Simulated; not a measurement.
# ZnCr2Se4: which magnetic order is lowest, part 2 of 2

Does ZnCr2Se4 prefer parallel or opposed moments?

Plane-wave spin-polarised DFT; first run at PBE with U = 3.5 eV on Cr d; each input names its own settings.

So far, largest site moment (μB): step 2 (start 1: ferro ++++) 3.07.

## Step 3: Run 2 (antiferro ++−−)

Level of this step: PBE with U = 3.5 eV on Cr d; plane-wave spin-polarised DFT, collinear, default PAW files, self-consistent single point.

Opposed moments come next; the k mesh has the same density, so that energies compare.

The shells start from the occupation matrices of the lowest run so far, in the hope that the orders share one orbital state.

File input.yaml:

```yaml
crystal:
  lattice:
    - [0.0, 5.22, 5.22]
    - [5.22, 0.0, 5.22]
    - [5.22, 5.22, 0.0]
  atoms:
    - { symbol: Zn, position: [0.0, 0.0, 0.0] }
    - { symbol: Zn, position: [0.25, 0.25, 0.25] }
    - { symbol: Cr, position: [0.625, 0.625, 0.625], spin: 3.0 }
    - { symbol: Cr, position: [0.125, 0.625, 0.625], spin: 3.0 }
    - { symbol: Cr, position: [0.625, 0.625, 0.125], spin: -3.0 }
    - { symbol: Cr, position: [0.625, 0.125, 0.625], spin: -3.0 }
    - { symbol: Se, position: [0.3849, 0.3849, 0.3849] }
    - { symbol: Se, position: [0.4047, 0.8651, 0.8651] }
    - { symbol: Se, position: [0.3849, 0.3849, 0.8453] }
    - { symbol: Se, position: [0.8651, 0.4047, 0.8651] }
    - { symbol: Se, position: [0.8453, 0.3849, 0.3849] }
    - { symbol: Se, position: [0.8651, 0.8651, 0.8651] }
    - { symbol: Se, position: [0.3849, 0.8453, 0.3849] }
    - { symbol: Se, position: [0.8651, 0.8651, 0.4047] }
magnetization:
  spin_polarized: true
kpoints:
  mp_grid: { grid: [6, 6, 6] }
hamiltonian:
  xc: pbe
  hubbard:
    occupation_matrices:
      a2_more:
        matrix:
          - [0.5591, -0.0059, -0.0059, 0.0, -0.0118]
          - [-0.0059, 0.9875, -0.0011, -0.0102, 0.0011]
          - [-0.0059, -0.0011, 0.9875, 0.0102, 0.0011]
          - [0.0, -0.0102, 0.0102, 0.5591, 0.0]
          - [-0.0118, 0.0011, 0.0011, 0.0, 0.9875]
      a2_less:
        matrix:
          - [0.2543, 0.0003, 0.0003, 0.0, 0.0006]
          - [0.0003, 0.0521, -0.001, 0.0005, 0.001]
          - [0.0003, -0.001, 0.0521, -0.0005, 0.001]
          - [0.0, 0.0005, -0.0005, 0.2543, 0.0]
          - [0.0006, 0.001, 0.001, 0.0, 0.0521]
      a3_more:
        matrix:
          - [0.5591, 0.0059, -0.0059, 0.0, 0.0118]
          - [0.0059, 0.9875, 0.0011, 0.0102, 0.0011]
          - [-0.0059, 0.0011, 0.9875, 0.0102, -0.0011]
          - [0.0, 0.0102, 0.0102, 0.5591, 0.0]
          - [0.0118, 0.0011, -0.0011, 0.0, 0.9875]
      a3_less:
        matrix:
          - [0.2543, -0.0003, 0.0003, 0.0, -0.0006]
          - [-0.0003, 0.0521, 0.001, -0.0005, 0.001]
          - [0.0003, 0.001, 0.0521, -0.0005, -0.001]
          - [0.0, -0.0005, -0.0005, 0.2543, 0.0]
          - [-0.0006, 0.001, -0.001, 0.0, 0.0521]
      a4_more:
        matrix:
          - [0.5591, 0.0059, 0.0059, 0.0, -0.0118]
          - [0.0059, 0.9875, -0.0011, 0.0102, -0.0011]
          - [0.0059, -0.0011, 0.9875, -0.0102, -0.0011]
          - [0.0, 0.0102, -0.0102, 0.5591, 0.0]
          - [-0.0118, -0.0011, -0.0011, 0.0, 0.9875]
      a4_less:
        matrix:
          - [0.2543, -0.0003, -0.0003, 0.0, 0.0006]
          - [-0.0003, 0.0521, -0.001, -0.0005, -0.001]
          - [-0.0003, -0.001, 0.0521, 0.0005, -0.001]
          - [0.0, -0.0005, 0.0005, 0.2543, 0.0]
          - [0.0006, -0.001, -0.001, 0.0, 0.0521]
      a5_more:
        matrix:
          - [0.5591, -0.0059, 0.0059, 0.0, 0.0118]
          - [-0.0059, 0.9875, 0.0011, -0.0102, -0.0011]
          - [0.0059, 0.0011, 0.9875, -0.0102, 0.0011]
          - [0.0, -0.0102, -0.0102, 0.5591, 0.0]
          - [0.0118, -0.0011, 0.0011, 0.0, 0.9875]
      a5_less:
        matrix:
          - [0.2543, 0.0003, -0.0003, 0.0, -0.0006]
          - [0.0003, 0.0521, 0.001, 0.0005, -0.001]
          - [-0.0003, 0.001, 0.0521, 0.0005, 0.001]
          - [0.0, 0.0005, 0.0005, 0.2543, 0.0]
          - [-0.0006, -0.001, 0.001, 0.0, 0.0521]
    sites:
      - { site: 2, l: d, u_eff: 3.5, starting_ns: [{ spin: up, occupation_matrix: a2_more }, { spin: down, occupation_matrix: a2_less }] }
      - { site: 3, l: d, u_eff: 3.5, starting_ns: [{ spin: up, occupation_matrix: a3_more }, { spin: down, occupation_matrix: a3_less }] }
      - { site: 4, l: d, u_eff: 3.5, starting_ns: [{ spin: up, occupation_matrix: a4_less }, { spin: down, occupation_matrix: a4_more }] }
      - { site: 5, l: d, u_eff: 3.5, starting_ns: [{ spin: up, occupation_matrix: a5_less }, { spin: down, occupation_matrix: a5_more }] }
scf:
  occupations: { method: fermi_dirac, width: 0.05 }
  lower_state_search: "off"
checkpoint:
  write: ground.run
  compress: false
  write_wavefunctions: false
  write_every: 100000
```

Run with:

```bash
dft run input.yaml --threads 4 --pin off --max-ram 15360MiB --backend cpu --events-out ev --progress --plain --runs-dir out
```

Numbers of over 12 decimals in the logs are rounded to 6 here.

The log of the run:

```text
Warning: crystal.symmetry: narrowed to the stabiliser of the occupation matrices — unitary ops 8 → 4, anti-unitary 8 → 4; lowered by the specified shells (site 2, l: d), (site 3, l: d), (site 4, l: d), (site 5, l: d); largest admitted image defect 4.4e-16, smallest excluded 2.0e-5 — at a rounding scale rather than a splitting's, so precision (not physics) most likely lowered the group: (i) a fixed point transcribed at too few decimals — re-emit the block at full precision (to 7 decimals or more, rounded to nearest) from a symmetrised source (a converged report's `n_mat` / `n_mat_spinor`) (of a frozen-density pass: [rest of the remark cut]
[...]
Crystal: 14 atoms, lattice volume = 284.473 Å³
Basis set: ecut = 420 eV, 5601 PW (Γ)
Bands: 132, of which v1, the nominal top of the filled ones, is band 104 counted from 1 (103 counted from 0)
Symmetry: 4 space group operations
k-points: 68 of 216
[...]
Starting moments: Σ|m| = 12 μB on 4 of 14 sites
[...]
SCF iter   1: F=—  HF=-63901.137369 eV  |F-HF|=—  |Δ(HF+E_count)|=         —  Δρ=3.14e-2 (↑3.14e-2 ↓3.14e-2)  dr2=8.81e0  dr2_m=9.03e-1  M=-0.000 μB ∫|m|=14.849 μB  β_m=1.00  ethr=3.10e-3  ⟨swp⟩=5.2  Hψ=58676  notcnv=0  defer=375
[...]
SCF iter   2: F=—  HF=-63901.661782 eV  |F-HF|=—  |Δ(HF+E_count)|=   5.24e-1  Δρ=1.63e-2 (↑1.63e-2 ↓1.63e-2)  dr2=2.94e0  dr2_m=4.22e-2  M=0.000 μB ∫|m|=15.073 μB  β_m=1.00  ethr=3.10e-3  ⟨swp⟩=2.8  Hψ=33758  notcnv=0  defer=2346
[...]
spin=Collinear: Resta preconditioning applied to the charge; magnetization (m = ρ↑ − ρ↓) channel mixes plain (no charge-response kernel on spin).
SCF iter   3: F=—  HF=-63901.595431 eV  |F-HF|=—  |Δ(HF+E_count)|=   6.64e-2  Δρ=9.05e-3 (↑9.05e-3 ↓9.05e-3)  dr2=1.13e0  dr2_m=2.28e-3  M=-0.000 μB ∫|m|=15.159 μB  β_m=1.00  ethr=1.41e-3  ⟨swp⟩=2.7  Hψ=17594  notcnv=0  defer=2382
[...]
SCF iter  15: F=—  HF=-63901.638299 eV  |F-HF|=—  |Δ(HF+E_count)|=   2.90e-4  Δρ=2.84e-4 (↑2.84e-4 ↓2.84e-4)  dr2=1.95e-5  dr2_m=2.07e-4  M=0.000 μB ∫|m|=14.929 μB  β_m=0.30  ethr=4.04e-9  ⟨swp⟩=2.0  Hψ=26100  notcnv=0  defer=2634
[...]
spin-set hold released at iteration 15 (site moments' squared step at or under half its running peak, from the soft ceiling on): the magnetisation degrees of freedom join the quasi-Newton model from the next iteration; the mixer history was flushed
SCF iter  16: F=—  HF=-63901.638499 eV  |F-HF|=—  |Δ(HF+E_count)|=   2.00e-4  Δρ=2.50e-4 (↑2.50e-4 ↓2.50e-4)  dr2=1.24e-5  dr2_m=1.61e-4  M=0.000 μB ∫|m|=14.920 μB  β_m=0.40  ethr=4.04e-9  ⟨swp⟩=2.0  Hψ=23830  notcnv=0  defer=2626
[...]
SCF iter  22: F=-63901.639011 eV  HF=-63901.639011 eV  |F-HF|=5.82e-11  |Δ(HF+E_count)|=   1.27e-8  Δρ=6.17e-7 (↑6.16e-7 ↓6.17e-7)  dr2=2.82e-9  dr2_m=3.63e-10  M=0.000 μB ∫|m|=14.862 μB  ethr=1.22e-11  ⟨swp⟩=1.0  Hψ=39208  notcnv=0
SCF 1 converged in 22 iterations: F = -63901.639011 eV  dr2 = 2.82e-9
[...]
SCF converged after 22 iterations
an eigenvalue changed by more than its tolerance at an iteration that met the thresholds in force, so the SCF went on 1 time: the last check found none over its tolerance
Magnetization: 0.0000 μB (104.0000 up, 104.0000 down)
Absolute magnetization: 14.8693 μB (∫|ρ↑−ρ↓|, with the PAW one-centre terms)
[...]
Per-site moments (μB) at R_I (Å): [(-6.872719866177827e-8, 1.006229), (-6.872719859580277e-8, 1.006229), (3.009627, 1.035747), (3.009627, 1.035747), (-3.009626, 1.035747), (-3.009626, 1.035747), (0.047163, 1.006229), (0.047163, 1.006229), (-0.047164, 1.006229), (-0.047164, 1.006229), (0.047163, 1.006229), (0.047163, 1.006229), (-0.047164, 1.006229), (-0.047164, 1.006229)]
Free energy (F): -63901.639011 eV
[...]
Internal energy: -63901.638742 eV  (E = F + TS)
E sigma→0 (E₀):  -63901.638876 eV
Entropy (-TS):   -0.000269 eV (-0.019 meV/atom)
Fermi energy:    9.960030 eV
[...]
--- Specified on-site occupations, and those of the state reported ---
  electrons in the specified blocks: 18.9824 specified, 18.9692 found
  site 4 (l=d) ↓: largest change of an orbital's occupation 0.0289; electrons 4.0807 specified, 4.0548 found; spectral distance 0.0273
[...]
site 2 (l=d) ↑: largest change of an orbital's occupation 0.0289; electrons 4.0807 specified, 4.0548 found; spectral distance 0.0273
[...]
Occupation matrices written to <dir>
```

The job ended after 3.5 min (4 threads of Arm Neoverse V1, shared host; peak memory 4.1 GiB).

Site moment by atom:

```csv
atom,site moment (μB)
Zn1,0.00
Zn2,0.00
Cr3,3.01
Cr4,3.01
Cr5,-3.01
Cr6,-3.01
Se7,0.05
Se8,0.05
Se9,-0.05
Se10,-0.05
Se11,0.05
Se12,0.05
Se13,-0.05
Se14,-0.05
```

The run ends antiferromagnetic, with moments up to 3.01 μB, 15.3 meV an atom above the first run in free energy.

## Step 4: Run 3 (ferri +++−)

The density is converged from the given moments; the state reached depends on that start.

The shells start from the occupation matrices of the lowest run so far, in the hope that the orders share one orbital state.

Changes to input.yaml since step 3:

```diff
@@ -10,3 +10,3 @@
     - { symbol: Cr, position: [0.125, 0.625, 0.625], spin: 3.0 }
-    - { symbol: Cr, position: [0.625, 0.625, 0.125], spin: -3.0 }
+    - { symbol: Cr, position: [0.625, 0.625, 0.125], spin: 3.0 }
     - { symbol: Cr, position: [0.625, 0.125, 0.625], spin: -3.0 }
@@ -87,3 +87,3 @@
       - { site: 3, l: d, u_eff: 3.5, starting_ns: [{ spin: up, occupation_matrix: a3_more }, { spin: down, occupation_matrix: a3_less }] }
-      - { site: 4, l: d, u_eff: 3.5, starting_ns: [{ spin: up, occupation_matrix: a4_less }, { spin: down, occupation_matrix: a4_more }] }
+      - { site: 4, l: d, u_eff: 3.5, starting_ns: [{ spin: up, occupation_matrix: a4_more }, { spin: down, occupation_matrix: a4_less }] }
       - { site: 5, l: d, u_eff: 3.5, starting_ns: [{ spin: up, occupation_matrix: a5_less }, { spin: down, occupation_matrix: a5_more }] }
```

The log of the run:

```text
[...]
Crystal: 14 atoms, lattice volume = 284.473 Å³
Basis set: ecut = 420 eV, 5601 PW (Γ)
Bands: 132, of which v1, the nominal top of the filled ones, is band 104 counted from 1 (103 counted from 0)
Symmetry: 4 space group operations
k-points: 68 of 216
[...]
Starting moments: Σ|m| = 12 μB on 4 of 14 sites
[...]
Free energy (F): -63901.692339 eV
[...]
Internal energy: -63901.691968 eV  (E = F + TS)
E sigma→0 (E₀):  -63901.692154 eV
Entropy (-TS):   -0.000371 eV (-0.026 meV/atom)
Fermi energy:    9.963006 eV
[...]
--- Specified on-site occupations, and those of the state reported ---
  electrons in the specified blocks: 18.9824 specified, 18.9725 found
[...]
Occupation matrices written to <dir>
[key lines of the parts left out:]
SCF converged after 23 iterations
Magnetization: 6.0000 μB (107.0000 up, 101.0000 down)
```

The job ended after 3.5 min (4 threads; peak memory 4.1 GiB; 14 min of CPU time).

Site moment by atom:

```csv
atom,site moment (μB)
Zn1,0.00
Zn2,0.00
Cr3,3.04
Cr4,3.04
Cr5,3.04
Cr6,-2.98
Se7,-0.05
Se8,-0.05
Se9,-0.05
Se10,-0.15
Se11,-0.05
Se12,-0.05
Se13,-0.15
Se14,-0.05
```

The run ends ferrimagnetic, with moments up to 3.04 μB, 11.5 meV an atom above the first run in free energy.

## Step 5: The states side by side

Lowest of the starts tried; no proof of the ground state. Ranking, by row:

```csv
typed order,final state,order kept,energy over the lowest (meV an atom),energy (meV a magnetic atom),largest moment (μB),net moment (μB a cell),atoms
ferro ++++,ferromagnetic,yes,0,0,3.065,12,14
ferri +++-,ferrimagnetic,yes,11.53,40.37,3.038,6,14
antiferro ++--,antiferromagnetic,yes,15.34,53.7,3.01,0,14
```

## Step 6: Check by the couplings

Couplings from a run on the lowest state (constrained moments), the nearest shells, then any above a tenth of the largest J:

```csv
pair,distance (Å),mean J (meV),range within the shell (meV)
Cr–Cr,3.69,6.98,0
Cr–Cr,6.39,0.0671,0
Cr–Cr,7.38,-0.723,0.100
Cr–Cr,8.25,-0.0106,0
Cr–Cr,9.77,-0.00589,0
```

With E = −Σ J e·e over ordered pairs, summed pair by pair out to 10.44 Å, the orders cost (meV a magnetic atom):

```csv
typed order,self-consistent,from the couplings
ferro ++++,0.0,0.0
ferri +++-,40.4,42.4
antiferro ++--,53.7,56.5
```

## Step 7: What came out

| Item | Value |
| --- | --- |
| lowest state found | ferromagnetic (typed ferro ++++) |
| largest site moment in that state | 3.07 μB |
| net moment a cell in that state | 12 μB |
| next state | ferrimagnetic, 40.4 meV a magnetic atom higher |

Of the runs that finished, the ferromagnetic state from the start «ferro ++++» lies lowest, with moments up to 3.07 μB, 40 meV a magnetic atom below the next, a ferrimagnetic state. The moments on Cr change by no more than 3 % between the orders, so they keep their size. The couplings rank the orders as the self-consistent runs do; the largest miss is 2.83 meV, on an order at 53.7 meV.

**Limits.** Only 3 distinct end states were reached, which is no proof of the ground state: further patterns and wavevectors are not in the ranking. The cell is a database entry; whether it is the phase that this substance takes at low temperature was not checked, so the results belong to this structure alone.

[Logs and program files are shortened in this print: banners, set-up blocks, solver, clock and traceback lines can be left out without a mark of their own.]

[Logs are printed without paths, hosts, clocks, repeated set-up lines and the standing remarks that a program may print on its own settings, such as how far it seeks lower states.]

[Hosts, paths, dates, database ids (printed as entryN), source tags and the programs' standing remarks are cut or masked in the printed files.]

[Where a cell is said to come from a database of computed structures, the database is the Materials Project.]
